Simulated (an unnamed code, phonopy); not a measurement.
# CdO (Monteponite, Fm-3m): phonons against volume, part 3 of 3

Wanted: mode Grüneisen parameters of CdO (Monteponite) and a free-energy fit over volumes.

Experimental results on record:
- heat capacity C_P per formula unit 43.7 J/mol/K near room temperature (given in “High-Throughput Prediction of Finite-Temperature Properties using the Quasi-Harmonic Approximation”, 2016, arXiv:1603.06924)

unnamed code; DFT PBEsol, scalar-relativistic, plane waves, PAW.

So far. Step 8 (Single point at a scaled cell, V/V0 0.985): The run ends at a pressure of 2.27 GPa. Step 9 (Phonons, V/V0 0.985): No mode is imaginary beyond numerical noise at the solved wavevectors. The highest zone-centre mode (no LO–TO term) moved by +5.0 % for a volume change of -1.5 %.

**10. Single point at a scaled cell, V/V0 1.03**

Symmetry fixes every atom, so a single point at the scaled cell gives the energy and pressure of this member.

The cell differs from the one that the last finished run ended in (a 3.300 → 3.349 Å, b 3.300 → 3.349 Å, c 3.300 → 3.349 Å).

input.yaml reads:

```yaml
crystal:
  lattice:
    - [0.0, 2.368275619, 2.368275619]
    - [2.368275619, 0.0, 2.368275619]
    - [2.368275619, 2.368275619, 0.0]
  atoms:
    - { symbol: Cd, position: [0.0, 0.0, 0.0] }
    - { symbol: O, position: [0.5, 0.5, 0.5] }
kpoints:
  mp_grid: { grid: [16, 16, 16] }
hamiltonian:
  xc: pbesol
scf:
  occupations: { method: methfessel_paxton, width: 0.2 }
  lower_state_search: "off"
output:
  forces: true
  stress: true
  eigenvalues: true
```

Command:

```
dft run input.yaml --threads 8 --pin off --max-ram 16384MiB --backend cpu --events-out ev --progress --plain --runs-dir out
```

Numbers of over 12 decimals in the logs are rounded to 6 here.

The program printed:

```text
[...]
Crystal: 2 atoms, lattice volume = 26.566 Å³
Basis set: ecut = 420 eV, 531 PW (Γ), exchange–correlation on 48×48×48 points (8 copies of the dense FFT grid, shifted against one another)
Bands: 17, of which v1, the nominal top of the filled ones, is band 13 counted from 1 (12 counted from 0)
Symmetry: 48 space group operations
[...]
k-points: 145 of 4096
[...]
--- Band table (eV; the first three rows and the last of 145) ---
  k-point 0: bands = [... 9 lower, 5.7392, 10.7621, 10.7621, 10.7621, 11.5049, 26.3515, 28.7872, 28.7872]
  k-point 1: bands = [... 9 lower, 5.7105, 10.2564, 10.8158, 10.8158, 12.0664, 25.9287, 28.1943, 28.3856]
  k-point 2: bands = [... 9 lower, 5.6566, 9.5916, 10.9656, 10.9656, 12.9027, 24.7681, 27.5371, 27.5371]
  k-point 144: bands = [... 9 lower, 6.3013, 9.1362, 9.1362, 10.2093, 17.8533, 20.7607, 20.7607, 22.5287]
[key lines of the parts left out:]
SCF converged after 6 iterations
Free energy (F): -8744.473006 eV
Fermi energy:    12.101946 eV
P = ⅓ Tr σ = -3.9998 GPa (-39.998 kbar)
```

The job ended after 0.75 s (8 threads of Arm Neoverse V1, shared host; peak memory 0.36 GiB).

The run ends at a pressure of -4.00 GPa.

**11. Lattice dynamics at this volume, V/V0 1.03**

The same q-mesh and k-mesh are kept at every volume, so that much of their error can cancel in the differences.

input.yaml, the sections that differ from step 10:

```yaml
output:
  eigenvalues: true
phonons:
  method: dfpt
  qmesh: [4, 4, 4]
  temperatures: { t_max: 1000, t_step: 50 }
  qpath:
    path:
      - [[0.0, 0.0, 0.0], [0.5, 0.0, 0.5], [0.625, 0.25, 0.625]]
      - [[0.375, 0.375, 0.75], [0.0, 0.0, 0.0], [0.5, 0.5, 0.5], [0.5, 0.25, 0.75], [0.5, 0.0, 0.5]]
    npoints: 10
# crystal, kpoints, hamiltonian, scf: as in step 10
```

The program printed:

```text
[...]
Crystal: 2 atoms, lattice volume = 26.566 Å³
Basis set: ecut = 420 eV, 531 PW (Γ), exchange–correlation on 48×48×48 points (8 copies of the dense FFT grid, shifted against one another)
Bands: 17, of which v1, the nominal top of the filled ones, is band 13 counted from 1 (12 counted from 0)
Symmetry: 48 space group operations
k-points: 145 of 4096
[...]
k-point 144: bands = [... 9 lower, 6.3014, 9.1362, 9.1362, 10.2093, 17.8533, 20.7607, 20.7607, 22.5287]
[...]
ASR residual: 7.637e-6 → 0.000e0 eV/Å²; symmetrization residual: 7.235e-7 eV/Å²
  ASR residual per site (eV/Å²): 6.11e-6 7.64e-6
  Γ frequencies (cm⁻¹): 0.00 0.00 0.00 228.42 228.42 228.42
--- Phonons (arbitrary-q DFPT): 8 irreducible q on the 4×4×4 mesh ---
[...]
interpolated dispersion: 62 rows × 6 modes
[...]
[key lines of the parts left out:]
SCF converged after 8 iterations
Free energy (F): -8744.473006 eV
Fermi energy:    12.101978 eV
```

Wall time 3.6 min (8 threads); peak memory 4.1 GiB; 26 min of CPU time.

No LO-TO term. The phonon branches at the labelled points (cm⁻¹):

```tsv
point	branch 1	branch 2	branch 3	branch 4	branch 5	branch 6
Γ	0	0	0	228	228	228
halfway	70	70	134	263	263	362
X	93	93	143	290	290	361
halfway	94	109	141	284	309	356
U	98	132	135	260	342	343
jump to K	98	132	135	260	342	343
halfway	74	85	147	173	284	404
Γ	0	0	0	228	228	228
halfway	64	64	135	210	210	421
L	98	98	174	174	195	413
halfway	103	110	168	224	274	386
W	123	123	127	302	330	330
halfway	105	111	138	298	306	352
X	93	93	143	290	290	361
```

The phonon branches as a text plot (rows in cm⁻¹):

```
    427 |                                   ****
    409 |                       *               *****
    391 |                    *** *         *         **
    372 |       ****        *                          **
    354 |    ***    ****** *      **                         ****
    336 |                ***              *              ****
    318 |   *          **   *                           *  ***
    300 |             *      ***    *    *             * ********
    282 |  *     ********       **                    *
    263 |    ****        **       **                    *
    245 | ***              *        **  *            * *
    227 |**                          ******         * *
    209 |                   *       *      ***       *
    191 |                    **  ***          *******
    173 |                      **             * ***  **
    154 |        ***       ******            *         **
    136 |      **   *******      *          *            *  *****
    118 |    **         *  **              *          ********
    100 |   *       ************  **            ********     ****
     82 |       ****           **         *  ***
     64 |  * ***                 ****    *  *
     45 |   *                     ****    **
     27 | **                        **  **
      9 |*                           ****
         Γ           X  U|K            Γ         L        W     X
```

No mode is imaginary beyond numerical noise at the solved wavevectors. The highest zone-centre mode (no LO–TO term) moved by -9.8 % for a volume change of +3.0 %.

**12. A cell at another volume, V/V0 0.97**

Symmetry fixes every atom, so a single point at the scaled cell gives the energy and pressure of this member.

The cell differs from the one that the last finished run ended in (a 3.349 → 3.283 Å, b 3.349 → 3.283 Å, c 3.349 → 3.283 Å).

input.yaml, the sections that differ from step 11:

```yaml
crystal:
  lattice:
    - [0.0, 2.321366684, 2.321366684]
    - [2.321366684, 0.0, 2.321366684]
    - [2.321366684, 2.321366684, 0.0]
  atoms:
    - { symbol: Cd, position: [0.0, 0.0, 0.0] }
    - { symbol: O, position: [0.5, 0.5, 0.5] }
output:
  forces: true
  stress: true
  eigenvalues: true
# kpoints, hamiltonian, scf: as in step 11
# phonons: removed
```

The program printed:

```text
[...]
Crystal: 2 atoms, lattice volume = 25.018 Å³
Basis set: ecut = 420 eV, 531 PW (Γ), exchange–correlation on 48×48×48 points (8 copies of the dense FFT grid, shifted against one another)
Bands: 17, of which v1, the nominal top of the filled ones, is band 13 counted from 1 (12 counted from 0)
Symmetry: 48 space group operations
[...]
k-points: 145 of 4096
[...]
--- Band table (eV; the first three rows and the last of 145) ---
  k-point 0: bands = [... 9 lower, 6.8751, 11.7418, 11.7418, 11.7418, 12.8397, 27.5925, 30.4212, 30.4212]
  k-point 1: bands = [... 9 lower, 6.8391, 11.2842, 11.8074, 11.8074, 13.3567, 27.2329, 29.8922, 30.0866]
  k-point 2: bands = [... 9 lower, 6.7737, 10.6106, 11.9897, 11.9897, 14.2117, 26.1822, 29.2632, 29.2632]
  k-point 144: bands = [... 9 lower, 7.5577, 10.0753, 10.0753, 11.3073, 19.4361, 22.1989, 22.1989, 24.1524]
[key lines of the parts left out:]
SCF converged after 6 iterations
Free energy (F): -8744.471798 eV
Fermi energy:    13.325405 eV
P = ⅓ Tr σ = 4.7536 GPa (47.536 kbar)
```

The job ended after 0.73 s (8 threads; peak memory 0.35 GiB; 3.8 s of CPU time).

The run ends at a pressure of 4.75 GPa.

**13. Phonons, V/V0 0.97**

The same q-mesh and k-mesh are kept at every volume, so that much of their error can cancel in the differences.

input.yaml, the sections that differ from step 12:

```yaml
output:
  eigenvalues: true
phonons:
  method: dfpt
  qmesh: [4, 4, 4]
  temperatures: { t_max: 1000, t_step: 50 }
  qpath:
    path:
      - [[0.0, 0.0, 0.0], [0.5, 0.0, 0.5], [0.625, 0.25, 0.625]]
      - [[0.375, 0.375, 0.75], [0.0, 0.0, 0.0], [0.5, 0.5, 0.5], [0.5, 0.25, 0.75], [0.5, 0.0, 0.5]]
    npoints: 10
# crystal, kpoints, hamiltonian, scf: as in step 12
```

The program printed:

```text
[...]
Crystal: 2 atoms, lattice volume = 25.018 Å³
Basis set: ecut = 420 eV, 531 PW (Γ), exchange–correlation on 48×48×48 points (8 copies of the dense FFT grid, shifted against one another)
Bands: 17, of which v1, the nominal top of the filled ones, is band 13 counted from 1 (12 counted from 0)
Symmetry: 48 space group operations
k-points: 145 of 4096
[...]
k-point 144: bands = [... 9 lower, 7.5577, 10.0753, 10.0753, 11.3073, 19.4361, 22.1989, 22.1989, 24.1524]
[...]
ASR residual: 3.420e-5 → 0.000e0 eV/Å²; symmetrization residual: 3.215e-7 eV/Å²
  ASR residual per site (eV/Å²): 1.41e-5 3.42e-5
  Γ frequencies (cm⁻¹): 0.00 0.00 0.00 278.41 278.41 278.41
--- Phonons (arbitrary-q DFPT): 8 irreducible q on the 4×4×4 mesh ---
[...]
interpolated dispersion: 62 rows × 6 modes
[...]
[key lines of the parts left out:]
SCF converged after 7 iterations
Free energy (F): -8744.471798 eV
Fermi energy:    13.325397 eV
```

Wall time 3.5 min (8 threads); peak memory 4 GiB; 26 min of CPU time.

No mode is imaginary beyond numerical noise at the solved wavevectors. The highest zone-centre mode (no LO–TO term) moved by +10.0 % for a volume change of -3.0 %.

**14. A cell at another volume, V/V0 1.05**

Symmetry fixes every atom, so a single point at the scaled cell gives the energy and pressure of this member.

The cell differs from the one that the last finished run ended in (a 3.283 → 3.371 Å, b 3.283 → 3.371 Å, c 3.283 → 3.371 Å).

input.yaml, the sections that differ from step 13:

```yaml
crystal:
  lattice:
    - [0.0, 2.3835061059, 2.3835061059]
    - [2.3835061059, 0.0, 2.3835061059]
    - [2.3835061059, 2.3835061059, 0.0]
  atoms:
    - { symbol: Cd, position: [0.0, 0.0, 0.0] }
    - { symbol: O, position: [0.5, 0.5, 0.5] }
output:
  forces: true
  stress: true
  eigenvalues: true
# kpoints, hamiltonian, scf: as in step 13
# phonons: removed
```

The program printed:

```text
[...]
Crystal: 2 atoms, lattice volume = 27.082 Å³
Basis set: ecut = 420 eV, 531 PW (Γ), exchange–correlation on 48×48×48 points (8 copies of the dense FFT grid, shifted against one another)
Bands: 17, of which v1, the nominal top of the filled ones, is band 13 counted from 1 (12 counted from 0)
Symmetry: 48 space group operations
[...]
k-points: 145 of 4096
[...]
--- Band table (eV; the first three rows and the last of 145) ---
  k-point 0: bands = [... 9 lower, 5.3865, 10.4606, 10.4606, 10.4606, 11.0975, 25.9648, 28.2828, 28.2828]
  k-point 1: bands = [... 9 lower, 5.3598, 9.9377, 10.5108, 10.5108, 11.6753, 25.5197, 27.6668, 27.8541]
  k-point 2: bands = [... 9 lower, 5.3093, 9.2779, 10.6516, 10.6516, 12.5039, 24.3247, 27.0001, 27.0001]
  k-point 144: bands = [... 9 lower, 5.9140, 8.8509, 8.8509, 9.8754, 17.3659, 20.3164, 20.3164, 22.0291]
[key lines of the parts left out:]
SCF converged after 6 iterations
Free energy (F): -8744.456370 eV
Fermi energy:    11.729378 eV
P = ⅓ Tr σ = -6.3051 GPa (-63.051 kbar)
```

Wall time 0.72 s (8 threads); peak memory 0.36 GiB.

The run ends at a pressure of -6.31 GPa.

**15. Phonons, V/V0 1.05**

Phonons at this volume give one point of F(V, T); meshes stay fixed along the series.

input.yaml, the sections that differ from step 14:

```yaml
output:
  eigenvalues: true
phonons:
  method: dfpt
  qmesh: [4, 4, 4]
  temperatures: { t_max: 1000, t_step: 50 }
  qpath:
    path:
      - [[0.0, 0.0, 0.0], [0.5, 0.0, 0.5], [0.625, 0.25, 0.625]]
      - [[0.375, 0.375, 0.75], [0.0, 0.0, 0.0], [0.5, 0.5, 0.5], [0.5, 0.25, 0.75], [0.5, 0.0, 0.5]]
    npoints: 10
# crystal, kpoints, hamiltonian, scf: as in step 14
```

The program printed:

```text
[...]
Crystal: 2 atoms, lattice volume = 27.082 Å³
Basis set: ecut = 420 eV, 531 PW (Γ), exchange–correlation on 48×48×48 points (8 copies of the dense FFT grid, shifted against one another)
Bands: 17, of which v1, the nominal top of the filled ones, is band 13 counted from 1 (12 counted from 0)
Symmetry: 48 space group operations
k-points: 145 of 4096
[...]
k-point 144: bands = [... 9 lower, 5.9141, 8.8509, 8.8509, 9.8754, 17.3660, 20.3164, 20.3164, 22.0291]
[...]
ASR residual: 9.066e-6 → 0.000e0 eV/Å²; symmetrization residual: 7.112e-7 eV/Å²
  ASR residual per site (eV/Å²): 6.09e-6 9.07e-6
  Γ frequencies (cm⁻¹): 0.00 0.00 0.00 212.08 212.08 212.08
--- Phonons (arbitrary-q DFPT): 8 irreducible q on the 4×4×4 mesh ---
[...]
interpolated dispersion: 62 rows × 6 modes
[...]
[key lines of the parts left out:]
SCF converged after 8 iterations
Free energy (F): -8744.456370 eV
Fermi energy:    11.729414 eV
```

It took 3.6 min on 8 threads; peak memory 4.2 GiB; 26 min of CPU time.

No mode is imaginary beyond numerical noise at the solved wavevectors. The highest zone-centre mode (no LO–TO term) moved by -16.2 % for a volume change of +5.0 %.

**16. How the modes move with volume**

This step: DFT PBEsol, scalar-relativistic, plane waves, PAW (phonopy 4.10.0).

This step gave:

* share of modes with a negative Grüneisen parameter: 0.007

Mean Grüneisen, by row:

```tsv
T (K)	heat-capacity-weighted mean	root mean square
50	1.492	1.729
100	1.762	2.002
200	1.909	2.124
300	1.935	2.141
500	1.947	2.147
800	1.95	2.149
```

Mean mode Grueneisen parameter against wavenumber:

```tsv
wavenumber (cm⁻¹)	mean mode Grueneisen parameter
8	-
23	2.05
38	1.72
53	1.24
68	1.36
84	1.28
99	1.46
114	1.47
129	1.17
144	1.32
159	1.49
174	1.44
190	1.32
205	3.96
220	3.79
235	3.48
250	3.2
266	2.97
281	2.78
296	2.59
311	2.43
326	2.28
341	2.13
357	2
372	1.86
387	1.73
402	1.61
417	1.54
432	1.49
448	1.47
```

Volume series, by row:

```tsv
V/V0	V (Å³/atom)	pressure (GPa)	E - E0 (meV/atom)	gap (eV)	zero-point energy (meV/atom)	lowest on the path (cm⁻¹)	highest at Gamma without the LO-TO term (cm⁻¹)
0.97	12.51	4.754	5.61	0	43.08	0	278.4
0.985	12.7	2.273	1.378	0	41.78	0	265.7
1	12.9	-0.002	0	0	40.51	0	253.2
1.015	13.09	-2.088	1.293	0	39.25	0	240.7
1.03	13.28	-4	4.986	0	38.01	0	228.4
1.05	13.54	-6.305	13.3	0	36.38	0	212.1
```

The optical frequency at Gamma without the LO-TO term, mode 4 by V/V0:

```tsv
V/V0	optical frequency at Gamma without the LO-TO term, mode 4 (cm⁻¹)
0.9700	278
0.9850	266
1.0000	253
1.0150	241
1.0300	228
1.0500	212
```

Grüneisen at points, by row:

```tsv
point	branch	frequency (cm⁻¹)	mode Grüneisen parameter
Γ	4	253.2	3.29
X	1	93.3	0.07
X	3	147.8	0.86
X	4	312.9	2.47
X	6	380.8	1.85
U	1	100.8	0.93
U	2	136.2	0.77
U	3	141.1	1.36
U	4	283	2.76
U	5	362.1	1.9
U	6	363.3	1.96
K	1	100.8	0.93
K	2	136.2	0.77
K	3	141.1	1.36
K	4	283	2.76
K	5	362.1	1.9
K	6	363.3	1.96
L	1	105.4	2.52
L	3	199.9	4.23
L	5	202.4	1.33
L	6	431.5	1.44
W	1	126.3	0.64
W	3	134.3	1.96
W	4	321.8	2.1
W	5	351.1	2.09
```

**17. Free-energy fit**

Numbers from this step:

```yaml
volume_expansion_coefficient_at_300_k: 44.41 1e-6/K
isothermal_bulk_modulus_at_300_k: 130.9 GPa
c_p_at_300_k: 23.16 J/mol-atom/K
grueneisen_parameter_at_300_k: 2.035
```

Table of energy (each curve on its own zero) by volume; values in meV/atom:

```tsv
volume (Å³/atom)	static	F at 0 K	F at 300 K	F at 1300 K
12.509	5.61	8.86	12.1	30.9
12.703	1.38	3.33	5.41	17.2
12.896	0	0.67	1.52	6.07
13.090	1.29	0.71	0.24	-2.7
13.283	4.99	3.16	1.3	-9.39
13.541	13.3	9.84	5.98	-15.6
```

Phonopy-qha, vinet fit of F(V) at each temperature; no electronic free energy. Qha vinet, by row:

```tsv
T (K)	fitted volume (Å³/atom)	alpha_V (1e-6/K)	B_T (GPa)	C_P (J/mol-atom/K)	Grueneisen
100	13	21.64	139.9	13.08	1.812
150	13.02	31.28	137.9	17.69	1.93
200	13.04	37.35	135.8	20.41	1.982
250	13.07	41.41	133.4	22.07	2.012
300	13.1	44.41	130.9	23.16	2.035
350	13.13	46.86	128.4	23.93	2.056
400	13.16	49.04	125.8	24.52	2.076
450	13.19	51.09	123.1	24.99	2.095
500	13.22	53.1	120.3	25.41	2.116
550	13.26	55.15	117.4	25.78	2.137
600	13.3	57.27	114.5	26.14	2.159
650	13.34	59.5	111.5	26.49	2.182
700	13.38	61.88	108.4	26.84	2.206
```

Volume expansion coefficient, phonopy-qha, Vinet against temperature:

```tsv
temperature (K)	volume expansion coefficient, phonopy-qha, Vinet (1e-6/K)
75	15.2
100	21.6
125	27
150	31.3
175	34.6
200	37.4
225	39.6
250	41.4
275	43
300	44.4
325	45.7
350	46.9
375	48.0
400	49.0
425	50.1
450	51.1
475	52.1
500	53.1
525	54.1
550	55.1
575	56.2
600	57.3
625	58.4
650	59.5
675	60.7
700	61.9
725	63.1
```

The fit gives a volume expansion of 44.4 × 10⁻⁶/K at 300 K.

**18. Results**

```
volume expansion coefficient at 300 K  : 44.41 1e-6/K
isothermal bulk modulus at 300 K       : 130.9 GPa
C_P at 300 K                           : 23.16 J/mol-atom/K
Grüneisen parameter at 300 K           : 2.035
mean mode Grüneisen parameter at 300 K : 1.94
```

What this shows: Near room temperature CdO (Monteponite) expands by 44.4 × 10⁻⁶/K in volume by PBEsol, with C_P = 23.2 J/(mol K) per mole of atoms and B_T = 131 GPa. The table stops at 725 K because beyond it the fitted volume comes within 1 % of the largest computed cell, where the fit loses its support. C_P at room temperature is 93 % of the classical 3R an atom. A measured heat capacity per formula unit near room temperature is 43.7 J/mol/K (arXiv:1603.06924); the calculated 46.3 J/mol/K differs by +6 %. The fit leaves out the electrons' free energy, which adds to C_P and to the expansion of a metal at high temperature. The heat-capacity-weighted Grüneisen parameter goes from 1.49 at 50 K to 1.95 at 800 K. Weighting γ by the density of states and each mode's heat capacity at 300 K, modes below 150 cm⁻¹ give about 30 % of the sum of γC that drives the expansion, those up to 300 cm⁻¹ 47 % and the rest 23 %. Among the labelled points γ is largest for branch 3 at L (200 cm⁻¹, 4.2) and smallest for branch 1 at X (93.3 cm⁻¹, 0.07). The PAW files were made for PBE and are used here under another functional, for which the program regenerates the frozen cores. This functional closes the gap of a crystal that is a semiconductor, so the runs use smearing; on a Γ-centred mesh partly filled states at the band edge can then soften the optical modes and make the results hang on the k-mesh, which was not tested here.

[Logs are printed without paths, hosts, clocks, repeated set-up lines and the standing remarks that a program may print on its own settings, such as how far it seeks lower states.]

[Hosts, paths, dates, database ids (printed as entryN), source tags and the programs' standing remarks are cut or masked in the printed files.]

[A step with changed settings may run another functional than the one named; its input shows which.]

[Pressures of single members of a volume series are the stress at the run's cutoff; with an incomplete basis they can lie off −dE/dV of the same runs, and they are not shown converged.]
